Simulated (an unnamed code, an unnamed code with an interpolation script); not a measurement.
Rows from a G0W0 calculation on MgF2 (Sellaite) (unnamed code; G0W0 on PBE, plane waves, PAW; PAW set soft_1; 4×4×6 mesh, 272 empty bands, screening to 150 eV, PAW set soft_1 files), in eV. Spin-orbit coupling is left out.

| row | Σx | Σc | Vxc | Z |
| --- | --- | --- | --- | --- |
| A | -31.40 | 5.17 | -23.44 | 0.82 |
| B | -32.28 | 5.23 | -24.37 | 0.82 |
| C | -5.69 | -3.49 | -10.82 | 0.89 |
| D | -7.47 | -3.13 | -12.08 | 0.89 |
| E | -32.48 | 5.36 | -24.43 | 0.82 |
| F | -32.04 | 5.12 | -24.23 | 0.82 |

Question: Which rows are filled states and which are empty ones, and how can one tell?

Filled: A, B, E and F. Empty: C and D. The sign of Σc tells: for a filled state bare exchange, which holds its interaction with itself, lies below Vxc (Σx − Vxc is -7.8 eV or lower here) and screening gives part back as a positive Σc. For an empty state Σx lies above Vxc (+4.6 eV or more) and the Coulomb hole leaves Σc negative.

The run (unnamed code, G0W0, PBE, MgF2, 6 atoms, k-mesh 4×4×6, cutoff 420 eV, 272 empty bands, screening cutoff 150 eV, contour deformation) took 65 s on 1 × NVIDIA H100 80GB HBM3 (shared by up to 6 runs) with 3 threads of AMD EPYC 7R13 (Zen 3), shared host.

[Runs of the session that timed out or met a known fault of the program may be left out.]

[Hosts, paths, dates, database ids (printed as entryN), source tags and the programs' standing remarks are cut or masked in the printed files.]
